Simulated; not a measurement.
# SnS2 (P6_3mc): converging the G0W0 gap, part 2 of 2

Wanted: a G0W0 gap for SnS2 (P6_3mc) that is converged in bands and cutoff, or an estimate of the limit.

G0W0 on LDA, plane waves, PAW; PAW set soft_1. Known limits of the many-body steps: not at the basis limit; no spin-orbit coupling.

So far. Step 4 (1069 empty bands, screening to 220 eV): Against the run with 6×6×2 mesh, 497 empty bands, screening to 132 eV, PAW set soft_1 files, the gap moves by +0.019 eV.

## Step 5: Changing the frequency model: 6×6×2 mesh, 497 empty bands, screening to 132 eV, plasmon pole, PAW set soft_1 files

A plasmon pole stands in for the full frequency dependence of the screening; this run shows what that costs in accuracy. Bands and cutoff differ from the step before, so it is read against an earlier run that matches them.

Input file input.yaml:

```yaml
crystal:
  lattice:
    - [3.6758468805, 0.0, 0.0]
    - [-1.8379234402, 3.1833767789, 0.0]
    - [0.0, 0.0, 12.33894862]
  atoms:
    - { symbol: Sn, position: [0.33333333, 0.66666667, 0.62501007] }
    - { symbol: Sn, position: [0.66666667, 0.33333333, 0.12501007] }
    - { symbol: S, position: [0.66666667, 0.33333333, 0.74340412] }
    - { symbol: S, position: [0.33333333, 0.66666667, 0.24340412] }
    - { symbol: S, position: [0.0, 0.0, 0.00658781] }
    - { symbol: S, position: [0.0, 0.0, 0.50658781] }
kpoints:
  mp_grid: { grid: [6, 6, 2] }
hamiltonian:
  xc: lda
  pseudopotentials: { kind: paw, paw: { folder: soft_1 }, xc_functional: pbe }
scf:
  occupations: { method: fixed }
gw:
  n_empty_bands: 497
  ecut_chi: 132
  qp_bands: [v2, c2]
  qp_kpoints: band_edges
  screening: { model: godby_needs }
```

On the command line:

```
$ dft run input.yaml --threads 4 --pin off --max-ram 138240MiB --backend cuda --events-out ev --progress --plain --runs-dir out --devices 1 --max-vram 26GiB
```

Numbers of over 12 decimals in the logs are rounded to 6 here.

The log of the run:

```text
GPUs: using 1 of 1 available (devices: 1).
[...]
GPU FFT provider: cuFFT
GPU libraries: cuBLAS 13.8.2, cuFFT 12.4.0, cuSOLVER 12.3.4
Crystal: 6 atoms, lattice volume = 144.386 Å³
Basis set: ecut = 420 eV, 2837 PW (Γ)
Bands: 32, of which v1, the nominal top of the filled ones, is band 26 counted from 1 (25 counted from 0)
Symmetry: 12 space group operations
[...]
k-points: 14 of 72
[...]
1    28      7.7707   -12.1779    -3.4458   -16.2544  0.7874     8.4033     8.4014  root
[...]
12    25      4.6840   -17.5584     2.2240   -14.8396  0.7595     4.1874     4.1893  root
    12    26      5.0821   -18.1017     2.1153   -15.5176  0.7593     4.6119     4.6134  root
    12    27      8.0030   -11.3323    -3.7127   -15.7305  0.7775     8.6911     8.6885  root
    12    28      8.0030   -11.3323    -3.7127   -15.7305  0.7775     8.6911     8.6885  root
[key lines of the parts left out:]
SCF converged after 9 iterations
Free energy (F): -15239.621466 eV
Fermi energy:    5.398143 eV
```

The job ended after 44 s (1 × NVIDIA H100 80GB HBM3 (shared by 3 runs) with 4 threads of AMD EPYC 7R13 (Zen 3), shared host; peak memory 3.2 GiB).

This step gave:

| Property | Result |
| --- | --- |
| bands summed | 523 |
| plasmon-pole fit frequency | 22.28 eV |
| RPA ε∞ on this mesh (eigenvalues) | 5.082, 8.589, 8.589 |
| plane waves in the screening matrix | 497 |
| G0W0 gap on the mesh | 2.192 eV |
| k of the valence top | 0, 0.1667, 0 |
| k of the conduction bottom | 0, -0.5, 0 |
| starting gap on the mesh | 1.229 eV |
| least direct G0W0 gap on the computed points | 2.424 eV |

Against the run with 6×6×2 mesh, 497 empty bands, screening to 132 eV, PAW set soft_1 files, the gap moves by +0.04 eV.

## Step 6: Changing the files: 6×6×2 mesh, 497 empty bands, screening to 132 eV, hard PAW files

Other atomic data (hard PAW) test the pseudisation: the cutoff goes from 420 to 640 eV and the valence electrons from 52 to 68, which opens shells that were frozen.

This step: G0W0 on LDA, plane waves, PAW.

Edit input.yaml of step 5 so:

```diff
@@ -16,3 +16,3 @@
   xc: lda
-  pseudopotentials: { kind: paw, paw: { folder: soft_1 }, xc_functional: pbe }
+  pseudopotentials: { kind: paw, source: dft }
 scf:
@@ -24,2 +24,2 @@
   qp_kpoints: band_edges
-  screening: { model: godby_needs }
+  screening: { model: contour_deformation }
```

The log of the run:

```text
GPUs: using 1 of 1 available (devices: 1).
[...]
GPU FFT provider: cuFFT
GPU libraries: cuBLAS 13.8.2, cuFFT 12.4.0, cuSOLVER 12.3.4
Crystal: 6 atoms, lattice volume = 144.386 Å³
Basis set: ecut = 640 eV, 5361 PW (Γ)
Bands: 41, of which v1, the nominal top of the filled ones, is band 34 counted from 1 (33 counted from 0)
Symmetry: 12 space group operations
[...]
k-points: 14 of 72
[...]
1    36      8.5651   -12.2013    -3.5426   -16.2785  0.7673     9.1040     9.0998  root
[...]
12    33      5.4765   -17.5552     2.2340   -14.8388  0.7171     4.9859     4.9941  root
    12    34      5.8746   -18.0999     2.0984   -15.5182  0.7244     5.3853     5.3913  root
    12    35      8.7966   -11.3440    -3.8325   -15.7459  0.7481     9.3729     9.3659  root
    12    36      8.7966   -11.3440    -3.8325   -15.7459  0.7481     9.3729     9.3659  root
[key lines of the parts left out:]
SCF converged after 9 iterations
Free energy (F): -22641.273051 eV
Fermi energy:    6.190893 eV
```

The job ended after 55 s (1 × NVIDIA H100 80GB HBM3 (shared by 3 runs) with 4 threads; peak memory 2.5 GiB; 92 s of CPU time).

This step gave:

```
bands summed                                 : 531
RPA ε∞ on this mesh (eigenvalues)            : 5.080, 8.580, 8.580
plane waves in the screening matrix          : 497
G0W0 gap on the mesh                         : 2.151 eV
k of the valence top                         : 0, 0.1667, 0
k of the conduction bottom                   : 0, -0.5, 0
starting gap on the mesh                     : 1.230 eV
least direct G0W0 gap on the computed points : 2.374 eV
```

Against the run with 6×6×2 mesh, 497 empty bands, screening to 132 eV, PAW set soft_1 files, the gap moves by +0.001 eV.

## Step 7: Side by side

Times are wall times on 1 × NVIDIA H100 80GB HBM3 (shared by 3 runs) with 4 threads of AMD EPYC 7R13 (Zen 3), shared host, good to a factor of about two.

```tsv
mesh	files	frequency	bands summed	cutoff (eV)	start (eV)	G0W0 (eV)	time	host memory (GiB)
6×6×2	PAW set soft_1	contour deformation	201	66	1.229	2.101	18 s	1.3
6×6×2	PAW set soft_1	contour deformation	523	132	1.229	2.150	30 s	2.0
6×6×2	PAW set soft_1	contour deformation	1095	220	1.229	2.169	76 s	4.2
6×6×2	PAW set soft_1	plasmon pole	523	132	1.229	2.192	44 s	3.2
6×6×2	hard PAW	contour deformation	531	132	1.230	2.151	55 s	2.5
```

How the two edges are built up, in eV (the quasiparticle level is the starting level plus Σx plus Σc less Vxc):

```tsv
run	edge	start	Σx	Σc	Vxc	Z	QP
201 bands	valence top	5.39	-18.25	2.07	-16.11	0.74	5.32
201 bands	conduction bottom	6.63	-10.41	-3.06	-14.26	0.77	7.42
523 bands	valence top	5.39	-18.25	1.72	-16.11	0.73	4.96
523 bands	conduction bottom	6.63	-10.41	-3.37	-14.26	0.77	7.12
1095 bands	valence top	5.39	-18.25	1.56	-16.11	0.73	4.80
1095 bands	conduction bottom	6.63	-10.41	-3.51	-14.26	0.77	6.97
```

## Step 8: What came out

| Item | Value |
| --- | --- |
| 201 bands, 66 eV | 2.101 eV |
| 523 bands, 132 eV | 2.150 eV |
| 1095 bands, 220 eV | 2.169 eV |
| estimated limit in bands and cutoff | 2.19 eV |
| mesh and start | 6×6×2, LDA |

What this shows: A line in one over the bands through the two highest rungs gives 2.19 eV, +0.02 eV from the top rung; the pair below gives 2.18 eV, in fair agreement. The rungs stand 0.09 eV (201 bands), 0.04 eV (523 bands) and 0.02 eV (1095 bands) from it. From 201 to 1095 bands the gap moves by +0.07 eV while the time grows 4.3-fold. Σc changes by −0.52 eV at the valence top and −0.45 eV at the conduction bottom, so the levels themselves move more than the gap between them. The plasmon-pole model gives +0.04 eV against contour deformation, 4 % of the correction, and saved no time in this program. Hard PAW files move the gap by +0.001 eV at equal bands and cutoff, +0.001 eV of it in the start. The cheapest rung within 0.1 eV of this estimate is that with 201 bands (18 s). The many-body steps are scalar-relativistic: spin-orbit coupling is not in them.

[Paths, hosts, dates, memory and timing lines, banners, echoed tables and standing remarks are left out of the program output.]

[Logs are printed without paths, hosts, clocks, repeated set-up lines and the standing remarks that a program may print on its own settings, such as how far it seeks lower states.]

[Runs of the session that timed out or met a known fault of the program may be left out.]

[Cells called generated may have been cut or substituted from an entry of the Crystallography Open Database or the Materials Project.]

[Hosts, paths, dates, database ids (printed as entryN), source tags and the programs' standing remarks are cut or masked in the printed files.]
